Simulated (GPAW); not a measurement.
# BaS: converging an optical spectrum

Aim: the cheapest settings that give the static response of BaS within 1 % of the best run.

Calculated with GPAW 26.7.0; DFT, PBE, plane-wave PAW (GPAW data sets), scalar-relativistic, RPA, optical limit.

Report form: the programs' logs are mostly left out.

### Step 1. Starting point

It takes space group Fm-3m (No. 225, cubic). Conventional cell: a = 6.388 Å, b = 6.388 Å, c = 6.388 Å, α = 90.00°, β = 90.00°, γ = 90.00°. Nearest to Ba lie 6 S at 3.19 Å. Nearest to S lie 6 Ba at 3.19 Å. Farther neighbours and most contacts between anions are not listed.

### Step 2. Ground state

First the ground state: is it a metal or has it a gap?

gs.py reads:

```python
from ase import Atoms
from ase.dft.bandgap import bandgap
from gpaw import GPAW, PW, FermiDirac

atoms = Atoms(['Ba', 'S'],
              cell=[[0.000000000000, 3.193750000000, 3.193750000000],
                    [3.193750000000, 0.000000000000, 3.193750000000],
                    [3.193750000000, 3.193750000000, 0.000000000000]],
              scaled_positions=[[0.000000000000, 0.000000000000, 0.000000000000],
                                [0.500000000000, 0.500000000000, 0.500000000000]],
              pbc=[True, True, True])
atoms.calc = GPAW(mode=PW(500), xc='PBE', kpts={'size': (6, 6, 6), 'gamma': True},
                  occupations=FermiDirac(0.05), maxiter=150, txt='gs.txt')
print('energy (eV)', atoms.get_potential_energy())
print('Fermi level (eV)', atoms.calc.get_fermi_level())
print('valence electrons', atoms.calc.get_number_of_electrons())
print('gap (eV)', bandgap(atoms.calc, output=None)[0])
print('direct gap (eV)', bandgap(atoms.calc, direct=True, output=None)[0])
atoms.calc.write('gs.gpw')
```

Started as:

```bash
$ OMP_NUM_THREADS=1 python gs.py
```

Elapsed: 6 s, on 1 thread of Arm Neoverse V1, shared host; peak memory 0.14 GiB.

There is a gap, 2.77 eV on this mesh (points off the mesh can give less), so no carriers' term is needed.

### Step 3. Bands for the response

The response needs many more empty bands than the density does.

nscf.py reads:

```python
from ase.dft.bandgap import bandgap
from gpaw import GPAW, FermiDirac

calc = GPAW('gs.gpw').fixed_density(kpts={'size': (9, 9, 9), 'gamma': True}, nbands=65, convergence={'bands': 59},
                                    occupations=FermiDirac(0.001), txt='nscf.txt')
print('gap (eV)', bandgap(calc, output=None)[0])
print('direct gap (eV)', bandgap(calc, direct=True, output=None)[0])
print('top band over the Fermi level (eV)', min(calc.get_eigenvalues(kpt=k)[58] for k in range(len(calc.get_ibz_k_points()))) - calc.get_fermi_level())
calc.write('full.gpw', mode='all')
```

Started as:

```bash
$ OMP_NUM_THREADS=1 python nscf.py
```

Run time: 1.8 min. Hardware: 1 thread; peak memory 0.22 GiB.

### Step 4. Dielectric function, RPA

Local fields let the induced charge screen the field inside the cell, which as a rule lowers ε, most along directions where the density is uneven.

df.py reads:

```python
from gpaw.response.df import DielectricFunction

df = DielectricFunction('full.gpw', frequencies={'type': 'nonlinear', 'domega0': 0.03, 'omega2': 8},
                        ecut=60,
                        eta=0.15,
                        nbands=59,
                        txt='df.txt')
for direction in ['x']:
    df.get_dielectric_function(xc='RPA', direction=direction, filename=f'df_{direction}.csv')
```

Started as:

```bash
$ OMP_NUM_THREADS=1 python df.py
```

The job ended after 13 s (1 thread; peak memory 0.33 GiB).

Values under the direct gap are tails of Lorentzian lines. Table of Im ε, E ∥ x by photon energy; read off at these points:

photon energy (eV), Im ε, E ∥ x and a bar:
```
     0.00       0.00 
     0.50       0.02 
     1.00       0.04 
     1.50       0.09 
     2.00       0.22 #
     2.50       0.82 ####
     3.00       1.34 ######
     3.50       1.61 ########
     4.00       2.60 ############
     4.50       2.97 ##############
     5.00       3.77 ##################
     5.50       5.12 ########################
     6.00       5.44 #########################
     6.50       5.70 ###########################
     6.82       6.41 ##############################
     7.00       5.45 ##########################
     7.50       5.15 ########################
     8.00       3.32 ################
     8.50       2.63 ############
     9.00       1.60 #######
     9.35       2.08 ##########
     9.50       1.58 #######
    10.00       1.16 #####
    10.50       1.25 ######
    11.00       0.97 #####
    11.50       0.81 ####
    12.00       0.70 ###
    12.50       0.65 ###
    13.00       0.60 ###
    13.50       0.59 ###
    14.00       0.87 ####
    14.50       1.13 #####
```

The Im ε, E ∥ x has its highest peak at 6.82 eV. 

### Step 5. K-mesh of the sum at mesh points

A plain sum over mesh points converges slowly, because sharp features of the joint density of states are sampled at few places.

df.py, as its differences from that of step 4:

```diff
@@ -5,3 +5,3 @@
                         eta=0.15,
-                        nbands=59,
+                        nbands=40,
                         txt='df.txt')
```

Each run of this series follows a band step on its own mesh, and only the first axis is run.

| k-mesh of the sum at mesh points | electronic dielectric constant ε∞, mean over x, y and z (by symmetry where fewer were run) | against the last (%) | curve against the last (%) | time | memory (GiB) |
| --- | --- | --- | --- | --- | --- |
| 4×4×4 | 4.745 | +5.57 | 23.0 | 21 s | 0.31 |
| 5×5×5 | 4.573 | +1.75 | 17.9 | 26 s | 0.31 |
| 7×7×7 | 4.498 | +0.07 | 11.6 | 44 s | 0.31 |
| 9×9×9 | 4.495 | +0.00 | 0.0 | 2 min | 0.33 |

The curve's departure is the area between Im ε of a run and of the last, over the area under the last, as far as both reach. Times are for 1 thread of Arm Neoverse V1, shared host, the bands' step included.

The Im ε has structure finer than the step of the table below, so its rows give means over 0.5 eV, whole bins alone (the curve runs from 0 to 15.0 eV). Peaks (eV: height): 4×4×4 2.98: 2.82, 4.11: 4.35, 4.89: 6.55, 5.47: 6.08, 6.12: 5.77, 6.76: 6.38, 7.61: 5.51; 7×7×7 4.93: 4.54, 6.18: 7.09, 7.04: 6.56, 14.59: 1.48; 9×9×9 6.82: 6.41.

The runs together. Table of Im ε by photon energy; means over each step:

| photon energy (eV) | 4×4×4 | 7×7×7 | 9×9×9 |
| --- | --- | --- | --- |
| 0.5 | 0.0274 | 0.0204 | 0.0200 |
| 1.0 | 0.0660 | 0.0466 | 0.0453 |
| 1.5 | 0.156 | 0.0941 | 0.0895 |
| 2.0 | 0.883 | 0.318 | 0.266 |
| 2.5 | 1.30 | 0.840 | 0.930 |
| 3.0 | 1.94 | 1.66 | 1.49 |
| 3.5 | 1.59 | 1.77 | 1.79 |
| 4.0 | 3.14 | 2.32 | 2.51 |
| 4.5 | 2.70 | 2.95 | 2.94 |
| 5.0 | 4.66 | 4.16 | 3.82 |
| 5.5 | 5.00 | 4.44 | 4.89 |
| 6.0 | 5.32 | 5.83 | 5.41 |
| 6.5 | 5.10 | 5.61 | 5.83 |
| 7.0 | 4.75 | 5.83 | 5.59 |
| 7.5 | 5.01 | 4.57 | 4.91 |
| 8.0 | 4.61 | 3.80 | 3.50 |
| 8.5 | 1.95 | 2.13 | 2.52 |
| 9.0 | 1.80 | 2.11 | 1.75 |
| 9.5 | 2.12 | 1.35 | 1.64 |
| 10.0 | 1.66 | 1.36 | 1.19 |
| 10.5 | 0.662 | 1.18 | 1.20 |
| 11.0 | 0.857 | 0.950 | 0.981 |
| 11.5 | 0.647 | 0.796 | 0.839 |
| 12.0 | 0.470 | 0.673 | 0.713 |
| 12.5 | 0.467 | 0.694 | 0.619 |
| 13.0 | 0.860 | 0.595 | 0.580 |
| 13.5 | 0.947 | 0.556 | 0.621 |
| 14.0 | 0.960 | 0.804 | 0.888 |
| 14.5 | 1.14 | 1.27 | 1.17 |

From 7×7×7 on, the result stays within 1 % of the last run, at 37 % of its time. The curve still moves by 12 % between the last two runs.

### Step 6. Number of bands

Each empty band adds transitions at higher energy and a little to the static response.

df.py, as its differences from that of step 5:

```diff
@@ -5,3 +5,3 @@
                         eta=0.15,
-                        nbands=40,
+                        nbands=12,
                         txt='df.txt')
```

The other runs of the series differ from it in this setting alone.

| number of bands | electronic dielectric constant ε∞, mean over x, y and z (by symmetry where fewer were run) | against the last (%) | time | memory (GiB) |
| --- | --- | --- | --- | --- |
| 12 bands | 3.892 | -13.42 | 1.9 min | 0.29 |
| 16 bands | 4.425 | -1.55 | 1.9 min | 0.3 |
| 23 bands | 4.461 | -0.74 | 1.9 min | 0.3 |
| 39 bands | 4.487 | -0.17 | 1.9 min | 0.31 |
| 59 bands | 4.495 | +0.00 | 2 min | 0.33 |

Times are for 1 thread of Arm Neoverse V1, shared host, the bands' step included.

The runs together. The Im ε by photon energy; read off at these points:

| photon energy (eV) | 12 bands | 23 bands | 59 bands |
| --- | --- | --- | --- |
| 0.00 | 0 | 0 | 0 |
| 0.10 | 0.00369 | 0.00377 | 0.00382 |
| 0.20 | 0.00740 | 0.00758 | 0.00767 |
| 0.30 | 0.0112 | 0.0115 | 0.0116 |
| 0.40 | 0.0151 | 0.0154 | 0.0156 |
| 0.50 | 0.0191 | 0.0195 | 0.0198 |
| 0.60 | 0.0233 | 0.0239 | 0.0241 |
| 0.70 | 0.0278 | 0.0284 | 0.0287 |
| 0.80 | 0.0325 | 0.0332 | 0.0336 |
| 0.90 | 0.0377 | 0.0384 | 0.0389 |
| 1.00 | 0.0433 | 0.0441 | 0.0447 |
| 1.10 | 0.0495 | 0.0504 | 0.0510 |
| 1.20 | 0.0564 | 0.0574 | 0.0581 |
| 1.30 | 0.0643 | 0.0654 | 0.0662 |
| 1.40 | 0.0735 | 0.0746 | 0.0756 |
| 1.50 | 0.0845 | 0.0856 | 0.0867 |
| 1.60 | 0.0978 | 0.0990 | 0.100 |
| 1.70 | 0.115 | 0.116 | 0.118 |
| 1.80 | 0.137 | 0.138 | 0.140 |
| 1.90 | 0.169 | 0.171 | 0.173 |
| 2.00 | 0.220 | 0.221 | 0.224 |
| 2.10 | 0.306 | 0.307 | 0.312 |
| 2.20 | 0.465 | 0.466 | 0.473 |
| 2.30 | 0.640 | 0.640 | 0.649 |
| 2.40 | 0.681 | 0.680 | 0.691 |
| 2.50 | 0.802 | 0.804 | 0.817 |
| 2.60 | 1.10 | 1.11 | 1.13 |
| 2.70 | 1.35 | 1.34 | 1.37 |
| 2.80 | 1.49 | 1.48 | 1.50 |
| 2.90 | 1.44 | 1.42 | 1.44 |
| 3.00 | 1.34 | 1.31 | 1.34 |
| 3.10 | 1.45 | 1.43 | 1.45 |
| 3.20 | 1.74 | 1.71 | 1.73 |
| 3.26 | 1.80 | 1.75 | 1.78 |
| 3.30 | 1.74 | 1.69 | 1.71 |
| 3.40 | 1.56 | 1.51 | 1.53 |
| 3.50 | 1.63 | 1.59 | 1.61 |
| 3.60 | 1.94 | 1.90 | 1.93 |
| 3.70 | 2.20 | 2.15 | 2.18 |
| 3.80 | 2.28 | 2.21 | 2.24 |
| 3.90 | 2.44 | 2.36 | 2.39 |
| 4.00 | 2.67 | 2.57 | 2.60 |
| 4.10 | 2.73 | 2.64 | 2.66 |
| 4.20 | 2.74 | 2.65 | 2.67 |

From 23 bands on, the result stays within 1 % of the last run, at 95 % of its time.

### Step 7. Local-field cutoff

This series holds local fields. The dielectric matrix grows with this cutoff, and its cost grows faster.

df.py reads:

```python
from gpaw.response.df import DielectricFunction

df = DielectricFunction('full.gpw', frequencies={'type': 'nonlinear', 'domega0': 0.03, 'omega2': 8},
                        ecut=10,
                        eta=0.15,
                        nbands=59,
                        txt='df.txt')
for direction in ['x']:
    df.get_dielectric_function(xc='RPA', direction=direction, filename=f'df_{direction}.csv')
```

The other runs of the series differ from it in this setting alone.

| local-field cutoff | electronic dielectric constant ε∞, mean over x, y and z (by symmetry where fewer were run) | against the last (%) | main peak (eV) | curve against the last (%) | time | memory (GiB) |
| --- | --- | --- | --- | --- | --- | --- |
| 10 eV | 5.288 | +18.17 | 6.11 | 25.8 | 2 min | 0.23 |
| 20 eV | 4.578 | +2.30 | 6.81 | 4.3 | 2 min | 0.24 |
| 40 eV | 4.551 | +1.70 | 6.81 | 5.4 | 2 min | 0.24 |
| 60 eV | 4.495 | +0.43 | 6.84 | 1.3 | 2 min | 0.33 |
| 100 eV | 4.477 | +0.05 | 6.85 | 0.1 | 2.1 min | 0.89 |
| 150 eV | 4.475 | +0.00 | 6.85 | 0.0 | 2.4 min | 2 |

Times are for 1 thread of Arm Neoverse V1, shared host, the bands' step included.

The runs together. The Im ε by photon energy; read off at these points:

| photon energy (eV) | 10 eV | 60 eV | 150 eV |
| --- | --- | --- | --- |
| 0.00 | 0 | 0 | 0 |
| 0.50 | 0.0257 | 0.0198 | 0.0196 |
| 1.00 | 0.0583 | 0.0447 | 0.0443 |
| 1.50 | 0.114 | 0.0867 | 0.0861 |
| 2.00 | 0.296 | 0.224 | 0.222 |
| 2.50 | 1.11 | 0.817 | 0.813 |
| 3.00 | 1.85 | 1.34 | 1.33 |
| 3.50 | 2.22 | 1.61 | 1.60 |
| 4.00 | 3.39 | 2.60 | 2.56 |
| 4.50 | 3.78 | 2.97 | 2.92 |
| 5.00 | 5.02 | 3.77 | 3.71 |
| 5.50 | 6.56 | 5.12 | 5.00 |
| 6.00 | 7.15 | 5.44 | 5.32 |
| 6.12 | 7.52 | 5.94 | 5.82 |
| 6.50 | 6.80 | 5.70 | 5.63 |
| 6.82 | 7.21 | 6.41 | 6.37 |
| 6.87 | 6.96 | 6.37 | 6.38 |
| 7.00 | 5.77 | 5.45 | 5.53 |
| 7.50 | 5.47 | 5.15 | 5.24 |
| 8.00 | 3.48 | 3.32 | 3.34 |
| 8.50 | 2.54 | 2.63 | 2.66 |
| 9.00 | 1.62 | 1.60 | 1.62 |
| 9.50 | 1.43 | 1.58 | 1.62 |
| 10.00 | 1.31 | 1.16 | 1.18 |
| 10.50 | 1.61 | 1.25 | 1.27 |
| 11.00 | 1.42 | 0.974 | 0.968 |
| 11.50 | 1.23 | 0.811 | 0.806 |
| 12.00 | 0.971 | 0.701 | 0.701 |
| 12.50 | 0.992 | 0.653 | 0.653 |
| 13.00 | 1.26 | 0.597 | 0.595 |
| 13.50 | 1.54 | 0.594 | 0.593 |
| 14.00 | 1.76 | 0.868 | 0.862 |
| 14.50 | 1.80 | 1.13 | 1.12 |
| 14.59 | 1.91 | 1.22 | 1.22 |

From 60 eV on, the result stays within 1 % of the last run, at 83 % of its time. The whole curve is within 5 % from 60 eV on. The first run holds no local fields at all, since the cutoff lies under the shortest reciprocal vector.

### Step 8. Outcome

| Quantity | Value |
| --- | --- |
| k-mesh of the sum at mesh points | 7×7×7 (4.498, 44 s) |
| number of bands | 23 bands (4.461, 1.9 min) |
| local-field cutoff | 60 eV (4.495, 2 min) |

In words: Settings that hold the static response within 1 %: local-field cutoff: 60 eV; number of bands: 23 bands; k-mesh of the sum at mesh points: 7×7×7. The static response is most sensitive to the local-field cutoff, where the cheapest run is off by 18.2 %. For the whole curve within 5 %: local-field cutoff: 60 eV. Converging each setting alone doesn't prove that they hold together. Convergence concerns the numerics only. Excitons and phonon-assisted transitions are missing; PBE gaps are as a rule too small, which pulls the onset down and ε∞ up. Spin-orbit coupling is left out although heavy atoms are present. The sum runs over mesh points, so small or evenly spaced maxima can still be ripples of the mesh.

[Machine, clock and banner lines and Python warnings are left out of the logs.]

[Logs are printed without paths, hosts, clocks, repeated set-up lines and the standing remarks that a program may print on its own settings, such as how far it seeks lower states.]

[Hosts, paths, dates, database ids (printed as entryN), source tags and the programs' standing remarks are cut or masked in the printed files.]
